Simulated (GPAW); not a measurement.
Entries from a set of simulations; values are calculated unless marked as measured.

```xyz
3
Lattice="0.000 3.189 3.189 3.189 0.000 3.189 3.189 3.189 0.000" Properties=species:S:1:pos:R:3 pbc="T T T" subject="Mg2Ge (Fm-3m): one start, several treatments of the self-energy" method="DFT, LDA, plane waves, PAW (and 1 further level or step)" program="GPAW 26.7.0" settings_of_one_run="cutoff 450 eV, GPAW PAW setups 1.2.1 data release, 4×4×4 k-mesh, nbands 280" cost="4 runs, 9.7 min in all on 4 MPI ranks of Arm Neoverse V2, shared host (the runs of this entry)" notes="The database entry behind the starting cell differs from later determinations by our own check (0.1 to 0.3 % short, probably kX units). The cell and positions come from the Crystallography Open Database and are kept as given unless a step says otherwise. Limits: no spin-orbit coupling. Bands and cutoff are finite, so the gap is not at the basis limit. The miss can reach some tenths of an eV and take either sign; the mesh is an error of its own. The 4×4×4 mesh is coarse for this cell, which bears on the long-range parts of exchange and screening." g0w0_godby_needs_plasmon_pole="0.423 eV" g0w0_full_frequency_hilbert_transform="0.461 eV" g0w0_multipole="0.437 eV" known_limits="not at the basis limit; no spin-orbit coupling; coarse k mesh"
Mg    1.594    1.594    1.594
Mg    4.783    4.783    4.783
Ge    0.000    0.000    0.000
```

[Paths, hosts, dates, memory and timing lines, banners, echoed tables and standing remarks are left out of the program output.]

[Logs are printed without paths, hosts, clocks, repeated set-up lines and the standing remarks that a program may print on its own settings, such as how far it seeks lower states.]

[Runs of the session that timed out or met a known fault of the program may be left out.]

[Hosts, paths, dates, database ids (printed as entryN), source tags and the programs' standing remarks are cut or masked in the printed files.]
